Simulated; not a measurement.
# Ag_Ca (+1) in a 54-atom cell of CaO (Fm-3m), part 2 of 2

Wanted: the geometry of Ag_Ca at charge +1 in CaO (Fm-3m), and the states that it brings. We take a cell of 54 host atoms with 1 Ca taken out and 1 Ag put in.

Plane-wave PAW DFT, r2SCAN; relaxation and single points of a defect supercell at fixed charge in a uniform background.

So far: Set-up; Relaxation, r2SCAN.

### Step 3. Single point

Level of this step: plane-wave PAW DFT, r2SCAN; single point of a charged defect supercell on the structure relaxed with r2SCAN; PAW set soft_1.

Defect states can disperse in a cell of this size, so the energy is taken again at a 2×2×2 shifted mesh, on the relaxed structure. This run also reports how far each state near the gap is spread, and the spin density at the nuclei.

The sampling is now a 2×2×2 shifted mesh.

qp1_M2.point/input.yaml reads:

```yaml
crystal:
  checkpoint: "../qp1_M2.relax.run"
  host: checkpoint
total_charge: 1
basis:
  ecutwfc: 500
  xc_grid: 2
hamiltonian:
  xc: r2scan
  pseudopotentials: { kind: paw, paw: { folder: soft_1 } }
kpoints:
  mp_grid: { grid: [2, 2, 2], shift: [0.5, 0.5, 0.5] }
magnetization:
  spin_polarized: true
  initial_magnetization: 2
  spin_locking: { lock_magnetization: hard }
scf:
  occupations: { method: fermi_dirac, width: 0.01 }
  max_iter: 80
output:
  forces: true
  eigenvalues: true
  charged_corrections:
    epsilon: 3.85
    static_epsilon: 16.67
    defect_position: [0.666667, 0.666667, 0.333333]
  eigenstates: { localisation: true }
  populations: true
  efg: {}
  band_densities: [{ bands: [v1, v1] }, { bands: [c1, c1] }]
  write_density: true
  write_potential: true
  volumetric_format: npy
checkpoint:
  read: "../qp1_M2.relax.run"
  write: "../qp1_M2.point.run"
  compress: false
  write_wavefunctions: false
  write_every: 100000
```

The run is started by

```bash
$ dft run input.yaml --threads 4 --pin off --max-ram 15073MiB --backend cpu --events-out ev --progress --plain --runs-dir out
```

Numbers of over 12 decimals in the logs are rounded to 6 here.

Log:

```text
[...]
crystal.checkpoint: the structure is that of <dir>, a `relax` run, at its step 5: its result, under r2scan at a charge of 1 e; 54 atoms read, 0 with a starting moment; crystal.structure_sha256 for this input is
Ag: output.efg is read without spin–orbit coupling, which moves field gradients at and beside such atoms by some per cent and up to a factor of two; PAW files take it under magnetization.noncollinear and magnetization.spin_orbit
[...]
Crystal: 54 atoms, lattice volume = 744.345 Å³
Basis set: ecut = 500 eV, 18883 PW (Γ), exchange–correlation on 150×150×150 points (8 copies of the dense FFT grid, shifted against one another)
Bands: 275, of which v1, the nominal top of the filled ones, is band 220 counted from 1 (219 counted from 0)
Symmetry: 1 space group operations
[...]
k-points: 4 of 8 (time reversal used)
[...]
Stability of the state it starts from, as read at its close in the collinear treatment: not read, because the mixer in use, unlike msr1, does not test its closes by its own steps (another_mixer); its run was given moments
Starting moments: Σ|m| = 2 μB on 54 of 54 sites; this step starts from the density that it was given
[...]
SCF iter   8: F=-70424.549500 eV  HF=-70424.549500 eV  |F-HF|=3.43e-9  |Δ(HF+E_count)|=   1.22e-7  Δρ=1.93e-6 (↑1.81e-6 ↓1.93e-6)  dr2=5.28e-8  dr2_τ=1.14e-9  dr2_m=8.44e-10  M=2.000 μB ∫|m|=2.388 μB  ethr=2.27e-11  ⟨swp⟩=20.1  Hψ=17804  notcnv=0
SCF 1 converged in 8 iterations: F = -70424.549500 eV  dr2 = 5.28e-8
[...]
this state was not tested for a lower state beside it, because the mixer in use, unlike msr1, does not test its closes by its own steps (another_mixer; see scf.mixing.algorithm and scf.lower_state_search)
SCF converged after 8 iterations
Magnetization: 2.0000 μB (221.0000 up, 219.0000 down)
Absolute magnetization: 2.3870 μB (∫|ρ↑−ρ↓|, with the PAW one-centre terms)
[...]
Per-site moments (μB) at R_I (Å): [(0.003814, 0.983279), (0.00288895, 0.986992), (-7.299526144266351e-5, 0.990264), [... 51 left out ...]
Free energy (F): -70424.549500 eV
[...]
Internal energy: -70424.549500 eV  (E = F + TS)
E sigma→0 (E₀):  -70424.549500 eV
Fermi energy:    7.905625 (↑ 9.769191, ↓ 7.904648) eV
[...]
--- Forces (eV/Å), atoms counted from 1 ---
  atom   1  Ca    -0.00006764    -0.00466212    -0.00344899
  atom   2  O     -0.00352155    -0.00263732    -0.00103901
  [... 6 atoms left out ...]
  atom   9  Ca    -0.00157992    -0.00139153     0.00179637
  [... 3 atoms left out ...]
  atom  13  Ca    -0.00122255     0.00049529    -0.00252945
  [... 14 atoms left out ...]
  atom  28  O      0.00222632     0.00260429     0.00243637
  [... 3 atoms left out ...]
  atom  32  O      0.00116030     0.00317398     0.00115037
  [... 1 atom left out ...]
  atom  34  O     -0.00447189    -0.00020901    -0.00060045
  [... 9 atoms left out ...]
  atom  44  O      0.00120195     0.00167805    -0.00004724
  [... 1 atom left out ...]
  atom  46  O      0.00027814    -0.00357212    -0.00029658
  [... 2 atoms left out ...]
  atom  49  Ca     0.00278396     0.00115383     0.00264896
  atom  50  O      0.00148142    -0.00021869    -0.00444881
  atom  51  Ag     0.00022435    -0.00038199     0.00005829
  [... 3 atoms left out ...]
  max |Σ_I F_I| component: 8.63e-2 eV/Å
--- PAW observables at the nuclei: V_zz in 10²¹ V/m², potentials from the cell's mean, atoms counted from 1 ---
  [... 16 lines on atoms farther from the defect left out ...]
  atom   9  Ca V_zz =    +0.657539   η = 0.8259   by run symmetry: allowed
            electrostatic potential = -2216.855160 V   contact ρ = 41613.922522 e/Å³   contact ρ_s (e/Å³): all electrons -0.049754, valence -0.051450
  [... 6 lines on atoms farther from the defect left out ...]
  atom  13  Ca V_zz =    +0.662075   η = 0.8225   by run symmetry: allowed
[...]
atom  28  O  V_zz =    +9.835697   η = 0.0003   by run symmetry: allowed
[...]
atom  32  O  V_zz =    +9.834288   η = 0.0004   by run symmetry: allowed
[...]
atom  34  O  V_zz =    +9.818267   η = 0.0006   by run symmetry: allowed
[...]
atom  44  O  V_zz =    +9.845242   η = 0.0004   by run symmetry: allowed
[...]
atom  46  O  V_zz =    +9.826036   η = 0.0003   by run symmetry: allowed
[...]
atom  49  Ca V_zz =    +0.657901   η = 0.8317   by run symmetry: allowed
[...]
atom  50  O  V_zz =    +9.821905   η = 0.0004   by run symmetry: allowed
[...]
atom  51  Ag V_zz =    -0.019295   η = 0.1061   by run symmetry: allowed
[...]
--- Charged-cell corrections in eV (Makov–Payne, q = +1.000 e, ε = 3.850 of the electrons, 16.670 with the ions) ---
[...]
E_corr1          = +0.595995  (monopole, q²α_M/2εL)
  F Makov-Payne    = n/a  (the rows are of the electrons' constant alone; dft place-levels tells what screens the charge)
[...]
--- Band table (eV; the first three rows and the last of 8) ---
[...]
[... further k-points left out ...]
--- Löwdin populations: 54 sites ---
  site symbol       q [e]    m [muB]
     0     Ca      8.3302     0.0013
     1      O      7.3623     0.0030
  [... 6 atoms left out ...]
     8     Ca      8.3320    -0.0022
  [... 3 atoms left out ...]
    12     Ca      8.3320    -0.0022
  [... 14 atoms left out ...]
    27      O      7.2068     0.2513
  [... 3 atoms left out ...]
    31      O      7.2069     0.2512
  [... 1 atom left out ...]
    33      O      7.2072     0.2507
  [... 9 atoms left out ...]
    43      O      7.2067     0.2515
  [... 1 atom left out ...]
    45      O      7.2071     0.2509
  [... 2 atoms left out ...]
    48     Ca      8.3320    -0.0022
    49      O      7.2071     0.2508
    50     Ag     17.9312     0.5083
  [... 3 atoms left out ...]
  spilling = 0.017178 (of n_electrons = 440.000000)
--- Band densities, each state counted as filled ---
  window                                       electrons  max residual (eV)  cut levels
  bands: [v1, v1]                    1.000000 + 1.000000             1.4e-5           2
  bands: [c1, c1]                    1.000000 + 1.000000             1.4e-5           2
```

Run time: 90 s. Hardware: 4 threads of Intel Xeon 6975P-C (Granite Rapids), shared host; peak memory 5.5 GiB; 5.8 min of CPU time.

The column dr2 measures how far the density is from self-consistency, as an energy; F and HF (Harris–Foulkes) agree once it is small.

Under r2SCAN at a 2×2×2 shifted mesh the largest force component on this structure is 0.01 eV/Å.

From eigenstates.tsv, first k-point; energies on the run's zero. The participation number counts the atoms that a state is spread over, of 54; bands count from 0.

```csv
spin,band,energy (eV),occupation,participation,largest share on,share
down,213,7.188,1.00,19.2,O54,0.07
down,214,7.205,1.00,22.4,O40,0.07
down,215,7.205,1.00,22.4,O26,0.07
down,216,7.320,1.00,25.3,O8,0.06
down,217,7.459,1.00,25.4,O52,0.05
down,218,7.459,1.00,25.4,O52,0.05
down,219,8.377,0.00,5.4,Ag51,0.30
down,220,8.377,0.00,5.4,Ag51,0.30
down,221,12.334,0.00,44.5,Ca11,0.03
down,222,12.334,0.00,44.5,Ca23,0.03
down,223,12.355,0.00,44.4,Ca5,0.03
up,215,7.185,1.00,20.8,O26,0.08
up,216,7.268,1.00,8.0,Ag51,0.22
up,217,7.268,1.00,8.0,Ag51,0.22
up,218,7.303,1.00,23.2,O8,0.06
up,219,7.444,1.00,25.3,O52,0.06
up,220,7.444,1.00,25.3,O52,0.06
up,221,12.330,0.00,44.5,Ca11,0.03
up,222,12.330,0.00,44.5,Ca23,0.03
up,223,12.349,0.00,44.4,Ca5,0.03
up,224,12.778,0.00,43.5,Ca1,0.04
up,225,12.800,0.00,41.3,Ca23,0.04
```

Under r2SCAN at the first k-point of a 2×2×2 shifted mesh, the highest filled state is spin down, spread over 25 of 54 atoms, and the lowest empty one, 0.92 eV above it, is spin down, spread over 5 of 54 atoms.

Löwdin populations of the atoms near the centre, and their excess over far atoms of the same element, which can also hold differences between inequivalent host sites (the log counts sites from 0):

```
atom  distance from the centre (Å)  electrons  excess
Ag51                          0.01     17.931       -
 O44                          2.34      7.207  -0.155
 O50                          2.34      7.207  -0.154
 O46                          2.34      7.207  -0.154
 O32                          2.34      7.207  -0.155
 O28                          2.35      7.207  -0.155
 O34                          2.35      7.207  -0.154
Ca13                          3.38      8.332  -0.002
```

The largest moments in the atoms' spheres: Ag51 0.61, O44 0.23, O28 0.23, O32 0.23, O46 0.23, O50 0.23 μB.

Contact couplings A = (2/3) μ0 ge μB gN μN ρs / (2S h), for each element's most abundant magnetic isotope:

```
atom  isotope  distance from the centre (Å)  contact spin density (e/Å³)  A (MHz)
Ag51    107Ag                          0.01                        -6.82     91.8
 O28      17O                          2.35                        0.498    -22.4
 O32      17O                          2.34                        0.498    -22.4
 O34      17O                          2.35                        0.498    -22.4
 O44      17O                          2.34                        0.498    -22.4
 O46      17O                          2.34                        0.497    -22.3
 O50      17O                          2.34                        0.497    -22.3
  O6      17O                          7.19                       0.0445     -2.0
 Ca7     43Ca                          4.80                       0.0762     -1.7
 Ca1     43Ca                          4.81                       0.0761     -1.7
```

Spin density in the ac plane at fractional y = 0.667, through the centre, with atoms of Ca and Ag within 0.45 Å of it.

Ten even steps from '_' (-0.01 e/Å³) to '@' (0.67 e/Å³), each cell a mean:
```
__________________________________________________________
__________________________________________________________
__________________________________________________________
__________________________________________________________
__________________________________________________________
__________________________________________________________
__________________________________________________________
__________________________________________________________
__________________________________________________________
__________________________________________________________
__________________________________________________________
__________________________________________________________
__________________________________________________________
__________________________________________________________
__________________________________..==--..________________
__________________________________..**@@**..______________
____________________________________::****::______________
______________________________________..::..______________
__________________________________________________________
__________________________________________________________
__________________________________________________________
__________________________________________________________
__________________________________________________________
__________________________________________________________
```
Columns run along a (10.2 Å), rows up along c (10.2 Å). Atoms in or near the plane, at fractional coordinates: Ca at (0.00, 0.00), Ca at (0.00, 0.33), Ca at (0.00, 0.67), Ca at (0.33, 0.00), Ca at (0.33, 0.33), Ca at (0.33, 0.67), Ca at (0.67, 0.00), Ag at (0.67, 0.33), Ca at (0.67, 0.67).

Electrostatic potential energy in the ac plane at fractional y = 0.667, through the centre, with atoms of Ca and Ag within 0.45 Å of it. With pseudopotentials it is smooth inside the atoms' cores, unlike the true potential.

Ten even steps from '0' (-57 eV) to '9' (12 eV), each cell a mean:
```
01589998510268999730037999962
54689999864478999986457999997
88899999998889999999888999999
99999999999999999999999999999
99999999999999999999999999999
89999987678999998767899999877
36899986224799998422589999731
02699996100389998500158999730
01589998510268999730037999962
54689999864478999986457999997
88899999998889999999888999999
99999999999999999999999999999
99999999999999999999999999999
89999987678999998667899999877
36899986224799997555689999731
02699996100389998568658999730
01589998510268999756657999962
54689999864478999976557999997
88899999998889999999888999999
99999999999999999999999999999
99999999999999999999999999999
89999987678999998767899999877
36899986224799998422589999731
02699996100389998500158999730
```
Columns run along a (10.2 Å; values clipped at the 3rd and 97th percentile), rows up along c (10.2 Å). Atoms in or near the plane, at fractional coordinates: Ca at (0.00, 0.00), Ca at (0.00, 0.33), Ca at (0.00, 0.67), Ca at (0.33, 0.00), Ca at (0.33, 0.33), Ca at (0.33, 0.67), Ca at (0.67, 0.00), Ag at (0.67, 0.33), Ca at (0.67, 0.67).

Valence density in the ac plane at fractional y = 0.667, through the centre, with atoms of Ca and Ag within 0.45 Å of it. It is the smooth field of the valence electrons, not physical close to the nuclei.

Ten steps, logarithmic in the rise over the least value, from '0' (0 e/Å³) to '9' (20 e/Å³), each cell a mean:
```
76520001467641000357753000136
55420000145531000024542000013
12100000001210000000121000000
00000000000000000000000000000
00000000000000000000000000000
20000012331000001333100000233
53100014665300002566420001356
76300014677520001577641000357
76520001467641000357753000136
55420000145531000024542000013
12100000001210000000121000000
00000000000000000000000000000
00000000000000001110000000000
20000012331000012454200000233
53100014665300013688620001356
76300014677520002699962000357
76520001467641001479974100136
55420000145531000135663100013
12100000001210000001222100000
00000000000000000000000000000
00000000000000000000000000000
20000012331000001333100000233
53100014665300002566420001356
76300014677520001577641000357
```
Columns run along a (10.2 Å), rows up along c (10.2 Å). Atoms in or near the plane, at fractional coordinates: Ca at (0.00, 0.00), Ca at (0.00, 0.33), Ca at (0.00, 0.67), Ca at (0.33, 0.00), Ca at (0.33, 0.33), Ca at (0.33, 0.67), Ca at (0.67, 0.00), Ag at (0.67, 0.33), Ca at (0.67, 0.67).

From the caveats of place-levels on the r2SCAN run of this state at a 2×2×2 shifted mesh, each cut to its opening words:

- charge +1 (2 μB): it parts from the run at its places by a charge that spreads by about 1.4 Å along one vector (1.4 Å or more is wide), by its potential at epsilon 3.85, taken [...]
- charge +1 (2 μB): its alignment with the host at atomic sites is doubtful: the cell is too small to show whether the defect's potential has decayed: take a larger one
- charge +1 (2 μB): flagged: stability check not made

### Step 4. Results

| Property | Result |
| --- | --- |
| charge | +1 |
| total moment | 2.00 μB, locked in the input |
| energy gained in the first finished relaxation of this state as set up | 0.63 eV, from the randomly displaced start |
| largest displacement from the ideal sites | 0.05 Å |
| neighbours of Ag51 | O 2.34, O 2.34, O 2.34, O 2.34, O 2.34, O 2.34 Å |
| move of Ag51 off its site | 0.00 Å |
| highest filled state at the first k-point | spin down, spread over 25 of 54 atoms |
| lowest empty state at the first k-point | 0.92 eV above it, spin down, spread over 5 of 54 atoms |
| largest moment in an atom's sphere | 0.61 μB on Ag51 |

What this shows: At charge +1 the cell relaxes by 0.63 eV from its start (a figure that depends in part on that start) in its first finished relaxation; after the last one (r2SCAN) atoms stand up to 0.05 Å from the ideal sites; at the first k-point the highest filled state is spread over 25 of 54 atoms and the lowest empty one lies 0.92 eV above it. place-levels (r2SCAN) holds charge +1 at 2 μB (lowest) and 0 μB (0.27 eV over the lowest), and puts (+1/0) at 0.49 eV above the valence top, with a gap of 4.20 eV. The energy fell by 0.628 eV from the randomly displaced start; against the sites as typed, O28 ends farthest off, by 0.05 Å, once the mean shift is taken out. Against a neutral run at the same places, place-levels reads the difference in charge as wide (1.45 Å where it is widest against the cell, wide from 1.44 Å); the carrier so read can be that of either run. What this leaves open: r2SCAN makes the gap too small and tends to spread out bound carriers; spin–orbit coupling, which can matter with heavy atoms, is left out.

[Logs are printed without paths, hosts, clocks, repeated set-up lines and the standing remarks that a program may print on its own settings, such as how far it seeks lower states.]

[Hosts, paths, dates, database ids (printed as entryN), source tags and the programs' standing remarks are cut or masked in the printed files.]

[A defect's name tells the site on which it was built; relaxed atoms can leave that site.]

[For some hosts the program warned that the k-mesh of the response run may be too coarse for force constants and the static dielectric constant; such warnings are not shown here.]
